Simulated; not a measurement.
# Collinear magnetic orders of FeI2, part 2 of 2

Does FeI2 prefer parallel or opposed moments?

Plane-wave spin-polarised DFT; first run at PBE with U = 4.5 eV on Fe d; each input names its own settings.

So far, largest site moment (μB): step 2 (order 1, typed as ferro +) 3.66.

The database entry behind the starting cell has ideal inner coordinates that were not refined, so it need not match the best structure at ambient conditions.

### 3. Start 2: antiferro q=(0,1/2,0) +−

Level of this step: PBE with U = 4.5 eV on Fe d; plane-wave spin-polarised DFT, collinear, PAW, self-consistent single point; PAW set soft_1.

Wavevectors q are in fractions of the reciprocal vectors of the first cell as typed.

Now an order with opposed moments, at the same cutoff and smearing.

The shells start from the occupation matrices of the lowest run so far, in the hope that the orders share one orbital state.

This order needs a doubled cell of 6 atoms.

input.yaml reads:

```yaml
crystal:
  lattice:
    - [4.04, 0.0, 0.0]
    - [-4.04, 6.9974852626, 0.0]
    - [0.0, 0.0, 6.75]
  atoms:
    - { symbol: Fe, position: [0.0, 0.0, 0.0], spin: 4.0 }
    - { symbol: Fe, position: [0.0, 0.5, 0.0], spin: -4.0 }
    - { symbol: I, position: [0.3333333333, 0.3333333334, 0.25] }
    - { symbol: I, position: [0.3333333333, 0.8333333333, 0.25] }
    - { symbol: I, position: [0.6666666667, 0.1666666666, 0.75] }
    - { symbol: I, position: [0.6666666667, 0.6666666666, 0.75] }
magnetization:
  spin_polarized: true
kpoints:
  mp_grid: { grid: [6, 3, 6] }
hamiltonian:
  xc: pbe
  hubbard:
    occupation_matrices:
      a0_more:
        matrix:
          - [0.998, 0.0, 0.0, 0.0, 0.0]
          - [0.0, 0.9979, 0.0, 0.0001, 0.0]
          - [0.0, 0.0, 0.9979, 0.0002, 0.0001]
          - [0.0, 0.0001, 0.0002, 0.9975, -0.0002]
          - [0.0, 0.0, 0.0001, -0.0002, 0.9977]
      a0_less:
        matrix:
          - [0.0223, 0.0066, -0.0038, -0.002, 0.0035]
          - [0.0066, 0.1855, 0.1322, -0.1819, -0.0612]
          - [-0.0038, 0.1322, 0.3381, -0.2712, -0.1819]
          - [-0.002, -0.1819, -0.2712, 0.5678, 0.3033]
          - [0.0035, -0.0612, -0.1819, 0.3033, 0.2175]
    sites:
      - { site: 0, l: d, u_eff: 4.5, starting_ns: [{ spin: up, occupation_matrix: a0_more }, { spin: down, occupation_matrix: a0_less }] }
      - { site: 1, l: d, u_eff: 4.5, starting_ns: [{ spin: up, occupation_matrix: a0_less }, { spin: down, occupation_matrix: a0_more }] }
    projectors: ortho-atomic
  pseudopotentials: { kind: paw, paw: { folder: soft_1 } }
scf:
  occupations: { method: fermi_dirac, width: 0.05 }
  lower_state_search: "off"
checkpoint:
  write: ground.run
  compress: false
  write_wavefunctions: false
  write_every: 100000
```

Started as:

```bash
> dft run input.yaml --threads 4 --pin off --max-ram 8192MiB --backend cpu --events-out ev --progress --plain --runs-dir out
```

Numbers of over 12 decimals in the logs are rounded to 6 here.

The log of the run:

```text
Warning: crystal.symmetry: narrowed to the stabiliser of the occupation matrices — unitary ops 4 → 2, anti-unitary 4 → 2; lowered by the specified shells (site 0, l: d), (site 1, l: d); largest admitted image defect 4.4e-16, smallest excluded 6.1e-1 — at a splitting's scale: the group the occupation matrices' own texture admits
[...]
Crystal: 6 atoms, lattice volume = 190.821 Å³
Basis set: ecut = 420 eV, 3761 PW (Γ)
Bands: 65, of which v1, the nominal top of the filled ones, is band 50 counted from 1 (49 counted from 0)
Symmetry: 2 space group operations
k-points: 56 of 108
[...]
Starting moments: Σ|m| = 8 μB on 2 of 6 sites
[...]
WARN: the translation (0, 0.5, 0) carries every atom to within crystal.symmetry.tolerance of an atom of its element with the starting moment reversed, but both spin channels are solved: site 2 translated lies 7.07e-11 (fractional; 3.50e-10 Å) from site 3 (counted from 0 in this solve's list of atoms, which can differ from the deck's where the deck declares a space group, asks for a supercell or sets defects), and one [...]
SCF iter   1: F=—  HF=-39015.741033 eV  |F-HF|=—  |Δ(HF+E_count)|=         —  Δρ=1.19e-1 (↑1.19e-1 ↓1.19e-1)  dr2=9.93e1  dr2_m=1.01e1  M=-0.000 μB ∫|m|=4.172 μB  β_m=0.30  ethr=3.10e-3  ⟨swp⟩=7.5  Hψ=30347  notcnv=0  defer=152
[...]
SCF iter  16: F=-39011.478741 eV  HF=-39011.478741 eV  |F-HF|=6.87e-8  |Δ(HF+E_count)|=   4.72e-7  Δρ=4.04e-6 (↑4.04e-6 ↓4.01e-6)  dr2=2.53e-8  dr2_m=1.35e-8  M=0.000 μB ∫|m|=7.737 μB  ethr=3.35e-11  ⟨swp⟩=3.0  Hψ=18883  notcnv=0
SCF 1 converged in 16 iterations: F = -39011.478741 eV  dr2 = 2.53e-8
[...]
SCF converged after 16 iterations
Magnetization: 0.0000 μB (50.0000 up, 50.0000 down)
Absolute magnetization: 7.7351 μB (∫|ρ↑−ρ↓|, with the PAW one-centre terms)
[...]
Per-site moments (μB) at R_I (Å): [(3.652725, 1.187555), (-3.652725, 1.187555), (-0.019638, 1.187555), (0.019638, 1.187555), (0.019638, 1.187555), (-0.019638, 1.187555)]
Free energy (F): -39011.478741 eV
[...]
Internal energy: -39011.478741 eV  (E = F + TS)
E sigma→0 (E₀):  -39011.478741 eV
Fermi energy:    8.000983 eV
[...]
--- Specified on-site occupations, and those of the state reported ---
  electrons in the specified blocks: 12.6404 specified, 12.6503 found
  site 0 (l=d) ↓: largest change of an orbital's occupation 0.0039; electrons 1.3312 specified, 1.3340 found; spectral distance 0.0030
  site 1 (l=d) ↑: largest change of an orbital's occupation 0.0039; electrons 1.3312 specified, 1.3340 found; spectral distance 0.0030
[...]
Occupation matrices written to <dir>
```

Run time: 32 s. Hardware: 4 threads of Arm Neoverse V2, shared host; peak memory 1.4 GiB.

Site moment by atom:

```
atom  site moment (μB)
 Fe1              3.65
 Fe2             -3.65
  I3             -0.02
  I4              0.02
  I5              0.02
  I6             -0.02
```

The run ends antiferromagnetic, with moments up to 3.65 μB, 0.861 meV an atom below the first run in free energy.

### 4. Start 3: ferro +

A self-consistent run from these starting moments shows which magnetic state they lead to.

The same order again, its shells started from the orbital state of the lowest run.

input.yaml reads:

```yaml
crystal:
  lattice:
    - [4.04, 0.0, 0.0]
    - [-2.02, 3.4987426313, 0.0]
    - [0.0, 0.0, 6.75]
  atoms:
    - { symbol: Fe, position: [0.0, 0.0, 0.0], spin: 4.0 }
    - { symbol: I, position: [0.3333333333, 0.6666666667, 0.25] }
    - { symbol: I, position: [0.6666666667, 0.3333333333, 0.75] }
magnetization:
  spin_polarized: true
kpoints:
  mp_grid: { grid: [6, 6, 6] }
hamiltonian:
  xc: pbe
  hubbard:
    occupation_matrices:
      a0_more:
        matrix:
          - [0.998, 0.0, 0.0, 0.0, 0.0]
          - [0.0, 0.9978, 0.0, 0.0002, 0.0]
          - [0.0, 0.0, 0.9979, 0.0002, 0.0002]
          - [0.0, 0.0002, 0.0002, 0.9975, -0.0002]
          - [0.0, 0.0, 0.0002, -0.0002, 0.9978]
      a0_less:
        matrix:
          - [0.0239, 0.0082, -0.0032, -0.0033, 0.003]
          - [0.0082, 0.186, 0.1296, -0.1804, -0.0608]
          - [-0.0032, 0.1296, 0.3364, -0.272, -0.1818]
          - [-0.0033, -0.1804, -0.272, 0.5685, 0.3044]
          - [0.003, -0.0608, -0.1818, 0.3044, 0.2191]
    sites:
      - { site: 0, l: d, u_eff: 4.5, starting_ns: [{ spin: up, occupation_matrix: a0_more }, { spin: down, occupation_matrix: a0_less }] }
    projectors: ortho-atomic
  pseudopotentials: { kind: paw, paw: { folder: soft_1 } }
scf:
  occupations: { method: fermi_dirac, width: 0.05 }
  lower_state_search: "off"
checkpoint:
  write: ground.run
  compress: false
  write_wavefunctions: false
  write_every: 100000
```

The log of the run:

```text
[...]
Crystal: 3 atoms, lattice volume = 95.411 Å³
Basis set: ecut = 420 eV, 1883 PW (Γ)
Bands: 33, of which v1, the nominal top of the filled ones, is band 25 counted from 1 (24 counted from 0)
Symmetry: 2 space group operations
k-points: 112 of 216
[...]
Starting moments: Σ|m| = 4 μB on 1 of 3 sites
[...]
Per-site moments (μB) at R_I (Å): [(3.661589, 1.187555), (0.077622, 1.187555), (0.077622, 1.187555)]
Free energy (F): -19505.736787 eV
[...]
Internal energy: -19505.736787 eV  (E = F + TS)
E sigma→0 (E₀):  -19505.736787 eV
Fermi energy:    7.948351 eV
[...]
--- Specified on-site occupations, and those of the state reported ---
  electrons in the specified blocks: 6.3229 specified, 6.3227 found
[...]
Occupation matrices written to <dir>
[key lines of the parts left out:]
SCF converged after 12 iterations
Magnetization: 4.0000 μB (27.0000 up, 23.0000 down)
```

Run time: 10 s. Hardware: 4 threads; peak memory 0.79 GiB; 39 s of CPU time.

Site moment by atom:

```
atom  site moment (μB)
 Fe1              3.66
  I2              0.08
  I3              0.08
```

The run ends ferromagnetic, with moments up to 3.66 μB.

It ends on the same state as the earlier run of this order.

### 5. Energies of the orders

Lowest of the starts tried; no proof of the ground state. Ranking, by row:

```
             typed order        final state  order kept  energy over the lowest (meV an atom)  energy (meV a magnetic atom)  largest moment (μB)  net moment (μB a cell)  atoms
antiferro q=(0,1/2,0) +-  antiferromagnetic         yes                                     0                             0                3.653                       0      6
                 ferro +      ferromagnetic         yes                                 0.861                         2.583                3.662                       4      3
```

### 6. Results

* lowest state found: antiferromagnetic (typed antiferro q=(0,1/2,0) +−)
* largest site moment in that state: 3.65 μB
* net moment a cell in that state: 0 μB
* next state: ferromagnetic, 2.58 meV a magnetic atom higher

**Reading.** Of the runs that finished, the antiferromagnetic state from the start «antiferro q=(0,1/2,0) +−» lies lowest, with moments up to 3.65 μB, 2.6 meV a magnetic atom below the next, a ferromagnetic state. The moments on Fe change by no more than 1 % between the orders, so they keep their size.

Caveats: Only 2 distinct collinear end states were compared; further patterns, canted and longer-period orders are not in the ranking. The cell is a database entry; whether it is the phase that this substance takes at low temperature was not checked, so the results belong to this structure alone. The program's own search for lower states was off in the run that this rests on.

[Logs and program files are shortened in this print: banners, set-up blocks, solver, clock and traceback lines can be left out without a mark of their own.]

[Logs are printed without paths, hosts, clocks, repeated set-up lines and the standing remarks that a program may print on its own settings, such as how far it seeks lower states.]

[Hosts, paths, dates, database ids (printed as entryN), source tags and the programs' standing remarks are cut or masked in the printed files.]

[Where a cell is said to come from a database of computed structures, the database is the Materials Project.]
